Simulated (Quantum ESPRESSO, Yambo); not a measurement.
GaN (F-43m), treated twice.

```xyz
2
Lattice="0.0000 2.2535 2.2535 2.2535 0.0000 2.2535 2.2535 2.2535 0.0000" Properties=species:S:1:pos:R:3 pbc="T T T"
Ga    0.0000    0.0000    0.0000
N     3.3803    3.3803    3.3803
```

The cell and positions are those that the Materials Project relaxed with its own functionals (PBE, PBE+U or r2SCAN), kept fixed. This is not the form that GaN usually takes at ambient conditions.

The first (Yambo, G0W0 on PBE, norm-conserving files, 4×4×4 mesh, 60 bands, screening to 129.3 eV, Godby-Needs plasmon pole) moved the gap on the mesh from 1.76 eV to 1.97 eV.

Q: What gap does the second give (Yambo, evGW on PBE, norm-conserving files, 4×4×4 mesh, 60 bands, screening to 129.3 eV, Godby-Needs plasmon pole, carried to self-consistency)?

2.22 eV, that is +0.25 eV from the first. Updating W too weakens the screening and widens the gap further.

The 4×4×4 mesh is coarse for this cell, which bears on the long-range parts of exchange and screening.

The norm-conserving file of at least one element keeps a d shell over frozen s and p shells of the same row. Exchange with those shells is missing from the self-energy, an error of 0.3 to 0.9 eV in cases checked, whose sign depends on which edge lies on those atoms.

Measured cost of this study's runs, whether or not they are used above (PBE, GaN, 2 atoms, cutoff 72 Ry), all on 4 MPI ranks of Arm Neoverse V1, shared host:

| program | run | k-mesh | bands | screening cutoff | frequencies | runs | wall time |
| --- | --- | --- | --- | --- | --- | --- | --- |
| Quantum ESPRESSO's pw.x | SCF | 8×8×8 | – | – | – | 1 | 4.6 s |
| Quantum ESPRESSO's pw.x | states at fixed density | 4×4×4 | 60 | – | – | 1 | 2.4 s |

Each time is that of one step. Some steps read the files of earlier runs, which need not all be listed here.

[Paths, hosts, dates, memory and timing lines, banners, echoed tables and standing remarks are left out of the program output.]

[Logs are printed without paths, hosts, clocks, repeated set-up lines and the standing remarks that a program may print on its own settings, such as how far it seeks lower states.]

[Runs of the session that timed out or met a known fault of the program may be left out.]

[Hosts, paths, dates, database ids (printed as entryN), source tags and the programs' standing remarks are cut or masked in the printed files.]

[This study's Quantum ESPRESSO runs used version 7.5.]
